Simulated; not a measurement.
# Be_Li in LiF (Fm-3m), charge +1, part 2 of 2

How does the lattice of LiF (Fm-3m) respond to Be_Li at charge +1, and which states lie at the filling edge? The model is a cell of 54 host atoms with 1 Li taken out and 1 Be put in.

Plane-wave PAW DFT, PBEsol; relaxation and single points of a defect supercell at fixed charge in a uniform background.

So far: Set-up; Geometry, PBEsol.

## Step 3: Single point

Level of this step: plane-wave PAW DFT, PBEsol; single point of a charged defect supercell on the structure relaxed with PBEsol; PAW set soft_1.

The relaxed structure is kept and the sampling changed to a 2×2×2 shifted mesh. This run also reports how far each state near the gap is spread.

The sampling is now a 2×2×2 shifted mesh.

qp1.point/input.yaml reads:

```yaml
crystal:
  checkpoint: "../qp1.relax.run"
  host: checkpoint
total_charge: 1
basis:
  ecutwfc: 420
  xc_grid: 2
hamiltonian:
  xc: pbesol
  pseudopotentials: { kind: paw, paw: { folder: soft_1 }, xc_functional: pbe }
kpoints:
  mp_grid: { grid: [2, 2, 2], shift: [0.5, 0.5, 0.5] }
scf:
  occupations: { method: fermi_dirac, width: 0.01 }
  max_iter: 100
output:
  forces: true
  eigenvalues: true
  charged_corrections:
    epsilon: 2.09
    static_epsilon: 9.46
    defect_position: [0.666667, 0.666667, 0.333333]
  eigenstates: { localisation: true }
  populations: true
  band_densities: [{ bands: [v1, v1] }, { bands: [c1, c1] }]
  write_density: true
  write_potential: true
  volumetric_format: npy
checkpoint:
  read: "../qp1.relax.run"
  write: "../qp1.point.run"
  compress: false
  write_wavefunctions: false
  write_every: 100000
```

Command:

```sh
dft run input.yaml --threads 4 --pin off --max-ram 7536MiB --backend cpu --events-out ev --progress --plain --runs-dir out
```

Numbers of over 12 decimals in the logs are rounded to 6 here.

Output:

```text
[...]
crystal.checkpoint: the structure is that of <dir>, a `relax` run, at its step 5: its result, under pbesol at a charge of 1 e; 54 atoms read, 0 with a starting moment; crystal.structure_sha256 for this input is
[...]
Crystal: 54 atoms, lattice volume = 434.138 Å³
Basis set: ecut = 420 eV, 8441 PW (Γ), exchange–correlation on 120×120×120 points (8 copies of the dense FFT grid, shifted against one another)
Bands: 188, of which v1, the nominal top of the filled ones, is band 134 counted from 1 (133 counted from 0)
Symmetry: 1 space group operations
[...]
k-points: 4 of 8 (time reversal used)
[...]
Stability of the state it starts from, as read at its close in the unpolarized treatment: not read negative (Ritz values of 1 − χ₀K, real part plus size of imaginary part, from 1.0 to 1.3, by its mixing steps under no symmetry)
[...]
iter 1 solved again at ethr=8.97e-7 eV; its pass at ethr=3.10e-3 eV (dr2=2.41e-3 eV) is discarded
[...]
SCF iter   6: F=-27069.045586 eV  HF=-27069.045586 eV  |F-HF|=1.54e-8  |Δ(HF+E_count)|=   8.27e-8  Δρ=2.68e-6  dr2=2.18e-8  ethr=3.73e-11  ⟨swp⟩=5.0  Hψ=3659  notcnv=0
SCF 1 converged in 6 iterations: F = -27069.045586 eV  dr2 = 2.18e-8
[...]
SCF converged after 6 iterations
Free energy (F): -27069.045586 eV
[...]
Internal energy: -27069.045586 eV  (E = F + TS)
E sigma→0 (E₀):  -27069.045586 eV
Fermi energy:    5.578247 eV
[...]
--- Forces (eV/Å), atoms counted from 1 ---
  atom   1  Li    -0.00064300    -0.00028893    -0.00380822
  atom   2  F      0.00261672     0.00241060    -0.00002810
  [... 18 atoms left out ...]
  atom  21  Li     0.00288244    -0.00250093    -0.00181784
  [... 6 atoms left out ...]
  atom  28  F     -0.02149170    -0.01246457    -0.01212019
  [... 3 atoms left out ...]
  atom  32  F     -0.01516033    -0.00989684    -0.01227140
  [... 1 atom left out ...]
  atom  34  F      0.01178493     0.01623757     0.02140535
  [... 2 atoms left out ...]
  atom  37  Li    -0.00058148    -0.00325546     0.00329841
  [... 6 atoms left out ...]
  atom  44  F     -0.00994170    -0.01417594    -0.01889368
  [... 1 atom left out ...]
  atom  46  F      0.01573795     0.01132441     0.01193310
  [... 2 atoms left out ...]
  atom  49  Li    -0.00183784    -0.00244162     0.00523506
  atom  50  F      0.01878187     0.01222164     0.00933653
  atom  51  Be    -0.00097520    -0.00194491     0.00105645
  [... 3 atoms left out ...]
  max |Σ_I F_I| component: 9.41e-6 eV/Å
--- Charged-cell corrections in eV (Makov–Payne, q = +1.000 e, ε = 2.090 of the electrons, 9.460 with the ions) ---
[...]
E_corr1          = +1.314032  (monopole, q²α_M/2εL)
  F Makov-Payne    = n/a  (the rows are of the electrons' constant alone; dft place-levels tells what screens the charge)
[...]
--- Band table (eV) ---
[...]
[... further k-points left out ...]
--- Löwdin populations: 54 sites ---
  site symbol       q [e]
     0     Li      2.2145
     1      F      7.7160
  [... 18 atoms left out ...]
    20     Li      2.2209
  [... 6 atoms left out ...]
    27      F      7.7018
  [... 3 atoms left out ...]
    31      F      7.7018
  [... 1 atom left out ...]
    33      F      7.7018
  [... 2 atoms left out ...]
    36     Li      2.2209
  [... 6 atoms left out ...]
    43      F      7.7018
  [... 1 atom left out ...]
    45      F      7.7018
  [... 2 atoms left out ...]
    48     Li      2.2209
    49      F      7.7018
    50     Be      0.3840
  [... 3 atoms left out ...]
  spilling = 0.006231 (of n_electrons = 268.000000)
--- Band densities, each state counted as filled ---
  window                                       electrons  max residual (eV)  cut levels
  bands: [v1, v1]                               2.000000             3.2e-9           1
  bands: [c1, c1]                               2.000000             7.6e-5           0
```

The job ended after 28 s (4 threads of Arm Neoverse V1, shared host; peak memory 1.7 GiB).

In the SCF lines HF is the Harris–Foulkes energy and dr2 the Hartree energy of the density residual, in eV; the loop may stop once dr2 is under the threshold and the program's other checks hold. Hψ counts applications of the Hamiltonian.

Under PBEsol at a 2×2×2 shifted mesh the largest force component on this structure is 0.02 eV/Å.

From eigenstates.tsv, first k-point; energies on the run's zero. The participation number counts the atoms that a state is spread over, of 54; bands count from 0.

| spin | band | energy (eV) | occupation | participation | largest share on | share |
| --- | --- | --- | --- | --- | --- | --- |
| both | 128 | 0.909 | 2.00 | 16.5 | F16 | 0.12 |
| both | 129 | 0.916 | 2.00 | 20.9 | F40 | 0.07 |
| both | 130 | 0.948 | 2.00 | 17.8 | F42 | 0.09 |
| both | 131 | 0.949 | 2.00 | 17.7 | F18 | 0.09 |
| both | 132 | 1.027 | 2.00 | 24.3 | F26 | 0.06 |
| both | 133 | 1.027 | 2.00 | 24.3 | F14 | 0.06 |
| both | 134 | 10.114 | 0.00 | 51.9 | Be51 | 0.03 |
| both | 135 | 11.140 | 0.00 | 47.7 | Be51 | 0.03 |
| both | 136 | 11.543 | 0.00 | 38.5 | F28 | 0.05 |
| both | 137 | 11.543 | 0.00 | 38.5 | F34 | 0.04 |
| both | 138 | 11.628 | 0.00 | 48.0 | F26 | 0.03 |

Under PBEsol at the first k-point of a 2×2×2 shifted mesh, the highest filled state is spread over 24 of 54 atoms, and the lowest empty one, 9.09 eV above it, is spread over 52 of 54 atoms.

Valence electrons by atom (Löwdin), nearest atoms first, with the excess over far atoms of the same element, which can also hold differences between inequivalent host sites (the log counts sites from 0):

| atom | distance from the centre (Å) | electrons | excess |
| --- | --- | --- | --- |
| Be51 | 0.01 | 0.384 | - |
| F32 | 1.79 | 7.702 | -0.015 |
| F50 | 1.79 | 7.702 | -0.015 |
| F44 | 1.79 | 7.702 | -0.015 |
| F34 | 1.79 | 7.702 | -0.015 |
| F28 | 1.79 | 7.702 | -0.015 |
| F46 | 1.80 | 7.702 | -0.015 |
| Li37 | 2.85 | 2.221 | 0.004 |

Smooth density of the highest filled band in the ac plane at fractional y = 0.667, through the centre, with atoms of Li and Be within 0.45 Å of it.

Ten steps, logarithmic in the rise over the least value, from '_' (-0.01 × 1e-3 Å⁻³) to '@' (1.56 × 1e-3 Å⁻³), each cell a mean:
```
----==++####**==++**++**##**++::==++++##%%%%##==
----==**%%@@%%**++****##%%@@%%++==++++##@@@@%%**
==++++++%%@@@@##********%%@@@@**++**++**%%@@@@##
++####****%%%%##**%%%%****%%%%##++##%%****%%@@##
**%%@@%%++++**++**%%@@%%****##**++%%@@%%****####
++%%@@@@##++====++%%@@@@%%**++====##@@@@%%******
==**%%%%##++------**%%%%%%**++++::++##%%##******
====****++==----====******++========++++++++++++
++****######**========++++++==__==++**######**::
++****##@@@@%%**======**####**==--++++##@@@@%%**
++******%%@@@@%%++++++**##%%%%**======**%%@@@@##
++##%%##**%%@@%%++**##****##%%**==****--**%%@@##
++%%@@%%****####++**%%%%++==**++==**##**--**####
++##@@@@%%++++++==++%%%%##======--**####**++++**
==++##%%##**++++----**##**++==----==******==++++
==::==++++==--==--::--====----::::----======--==
==++++**##**++--++++==++**++==------==++****==__
==++++##%%@@%%++++++++++######==--====**%%%%**==
++******%%@@@@**++****==**####++--++====##%%##++
**%%%%****%%%%##**%%%%**==**##++==**##++**####++
**@@@@@@****##**++%%@@%%**==++++==##%%%%******++
++%%@@@@%%****++++##@@@@%%**++====**%%%%##++====
++**%%%%%%******--++##%%%%**++++::--++****++====
==--++++****++++==--++++**++++++----==++++++====
```
Columns run along a (8.5 Å), rows up along c (8.5 Å). Atoms in or near the plane, at fractional coordinates: Li at (0.00, 0.00), Li at (0.00, 0.33), Li at (0.00, 0.67), Li at (0.33, 0.00), Li at (0.33, 0.33), Li at (0.33, 0.67), Li at (0.67, 0.00), Be at (0.67, 0.33), Li at (0.67, 0.67).

Smooth density of the lowest empty band in the ac plane at fractional y = 0.667, through the centre, with atoms of Li and Be within 0.45 Å of it.

Ten steps, logarithmic in the rise over the least value, from '_' (0.21 × 1e-2 Å⁻³) to '@' (1.48 × 1e-2 Å⁻³), each cell a mean:
```
%%**..++++++--::##====******==++%%**++######**--
::__::++++++++==....==**++++++--::..++********++
++====++++==++++++++******++++++++==++**********
**++++++++++++++************++++++++++**********
**++++++++++++++************++++++++++**********
==++++++++==....==**********==..--++++++****==--
::::++++++==..**==++**####**::**++--++****++..==
%%::==++**++::%%%%--**####**==%%@@++++******::##
##==--******++==##++++********==##++==******++::
..__==********++==--************====**####****++
**++**********##********************######******
**************####******##########****########**
****++********####******##%%@@%%%%##****######**
++++++++****++++********%%@@@@@@@@%%##****##**++
==--++++++==..++==++****%%@@@@@@@@@@%%##****==++
@@++--++++++::%%%%==****##@@@@%%##@@@@%%##**==##
%%**::++++++--++##++++**##%%@@@@%%@@@@%%##****==
==--==++++++++==----********%%@@@@@@@@%%##******
**********++++******####******%%@@@@@@%%##******
####********++****########******##%%%%####******
####****************########********************
************==--++****######**++************++++
==++******++..==--==****##**--++==++********==++
%%==++****++__##%%..++******::%%%%==**####**==##
```
Columns run along a (8.5 Å), rows up along c (8.5 Å). Atoms in or near the plane, at fractional coordinates: Li at (0.00, 0.00), Li at (0.00, 0.33), Li at (0.00, 0.67), Li at (0.33, 0.00), Li at (0.33, 0.33), Li at (0.33, 0.67), Li at (0.67, 0.00), Be at (0.67, 0.33), Li at (0.67, 0.67).

Electrostatic potential energy in the ac plane at fractional y = 0.667, through the centre, with atoms of Li and Be within 0.45 Å of it. With pseudopotentials it is smooth inside the atoms' cores, unlike the true potential.

Values in eV, 13 rows by 16 columns, each cell a mean:
```
-21  -8   6   7   0 -17 -13   4   7   4 -13 -19   0   7   6  -5
  4   4   7   8   7   6   4   6   8   8   6   4   5   7   8   7
  7   8   7   6   4   6   7   8   7   5   4   7   8   7   6   4
-12   4   7   4 -14 -18   0   7   6  -6 -20  -7   6   7   0 -18
-26  -7   6   6  -6 -25 -14   5   7   1 -20 -22   0   7   5 -13
 -1   1   6   8   7   2   0   5   7   7   4  -1   3   7   8   6
  7   7   7   7   6   7   7   7   6   5   6   7   7   7   7   6
 -3   6   7   4  -7  -6   5   7   4  -7 -15  -2   6   7   2  -9
-27  -5   7   5 -13 -29 -11   6   6  -8 -30 -25  -1   7   3 -19
 -9  -4   6   8   4  -7  -7   5   7   5  -7 -15  -3   6   7   2
  7   6   7   8   7   7   6   7   7   7   6   5   5   7   7   7
  4   7   8   5   0   1   7   8   6   2   0   5   7   7   4   0
-21   0   7   5 -14 -25  -6   7   6  -6 -25 -13   5   7   1 -21
```
Columns run along a (8.5 Å; values clipped at the 3rd and 97th percentile), rows up along c (8.5 Å). Atoms in or near the plane, at fractional coordinates: Li at (0.00, 0.00), Li at (0.00, 0.33), Li at (0.00, 0.67), Li at (0.33, 0.00), Li at (0.33, 0.33), Li at (0.33, 0.67), Li at (0.67, 0.00), Be at (0.67, 0.33), Li at (0.67, 0.67).

From the caveats of place-levels on the PBEsol run of this state at a 2×2×2 shifted mesh, each cut to its opening words:

- charge +1: it parts from the run at its places by a charge that spreads by about 2.5 Å along one vector (1.2 Å or more is wide), by its potential at epsilon 2.09, taken [...]
- charge +1: its alignment with the host at atomic sites is doubtful: the cell is too small to show whether the defect's potential has decayed: take a larger one

## Step 4: Results

```
charge                                                                 : +1
total moment                                                           : none, the run has no spin polarisation
energy gained in the first finished relaxation of this state as set up : 1.56 eV, from the randomly displaced start
largest displacement from the ideal sites                              : 0.21 Å
neighbours of Be51                                                     : F 1.79, F 1.79, F 1.79, F 1.79, F 1.79, F 1.79 Å
move of Be51 off its site                                              : 0.00 Å
highest filled state at the first k-point                              : spread over 24 of 54 atoms
lowest empty state at the first k-point                                : 9.09 eV above it, spread over 52 of 54 atoms
```

What this shows: At charge +1 the cell relaxes by 1.56 eV from its start (a figure that depends in part on that start) in its first finished relaxation; after the last one (PBEsol) atoms stand up to 0.21 Å from the ideal sites; at the first k-point the highest filled state is spread over 24 of 54 atoms and the lowest empty one lies 9.09 eV above it. place-levels (PBEsol) holds charge +1 at 0 μB, and puts (+1/0) at 8.01 eV above the valence top, with a gap of 9.06 eV. The energy fell by 1.561 eV from the randomly displaced start; against the sites as typed, F28 ends farthest off, by 0.21 Å, once the mean shift is taken out. Against a neutral run at the same places, place-levels reads the difference in charge as wide (2.55 Å where it is widest against the cell, wide from 1.20 Å); the carrier so read can be that of either run. Limits: the images are only 8.5 Å apart; PBEsol makes the gap too small and tends to spread out bound carriers.

[Logs are printed without paths, hosts, clocks, repeated set-up lines and the standing remarks that a program may print on its own settings, such as how far it seeks lower states.]

[Hosts, paths, dates, database ids (printed as entryN), source tags and the programs' standing remarks are cut or masked in the printed files.]

[A defect's name tells the site on which it was built; relaxed atoms can leave that site.]

[For some hosts the program warned that the k-mesh of the response run may be too coarse for force constants and the static dielectric constant; such warnings are not shown here.]
